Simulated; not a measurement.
# Calculated records

### Relaxing LiH10C6IN2O2 (C2/c) (176 atoms)

The cell holds 176 atoms: 8 Li, 80 H, 48 C, 8 I, 16 N and 16 O. Cell: a = 14.097 Å, b = 14.036 Å, c = 10.923 Å, α = 90.0°, β = 100.0°, γ = 90.0°. It derives from LiH10C6IN2O2 (C2/c), repeated 1×1×1. LiH10C6IN2O2, space group C2/c, structure from the Crystallography Open Database, 1 x 1 x 1 conventional cells; every coordinate displaced by a Gaussian of 0.03 A; then relaxed.

* method: Kohn-Sham DFT, PBE+D4, PAW (set soft_2, large core), plane waves
* program: unnamed code
* settings of one run: cutoff 420 eV, 1×1×1 k-mesh, fixed occupations, threads 4, repeats 1×1×1
* cost: 3 runs, 4.1 min in all on 4 threads of Intel Xeon Platinum 8375C at 2.90GHz (Ice Lake), shared host (the runs of this entry)
* notes: One k-point samples the zone, so gaps and level spacings can miss the band edges. The program’s warnings: datasets by core. No spin–orbit coupling is included, so levels derived from the heavy atoms are approximate.
* energy change in the relaxation: -439.3 meV/atom
* r.m.s. displacement: 0.145 Å
* largest displacement: 0.39 Å
* free energy per atom: -406.5280 eV/atom
* density: 1.722 g/cm³
* pressure: -0.222 GPa
* r.m.s. force component: 0.00303 eV/Å
* spacing of highest filled and lowest empty level: 4.049 eV
* wall time of the 3 DFT runs: 4.1 min

Relaxation lowers the energy by 439 meV/atom and moves atoms by 0.14 Å r.m.s.; the r.m.s. force component goes from 8.5 to 0.0030 eV/Å, the pressure goes from 22 to -0.22 GPa, and the gap from 3.73 to 4.05 eV. By the final cutoffs no bond was broken or made. First to last step the energy falls by 77.322 eV; the largest move, 0.39 Å, is that of H75.

[Hosts, paths, dates, database ids (printed as entryN), source tags and the programs' standing remarks are cut or masked in the printed files.]
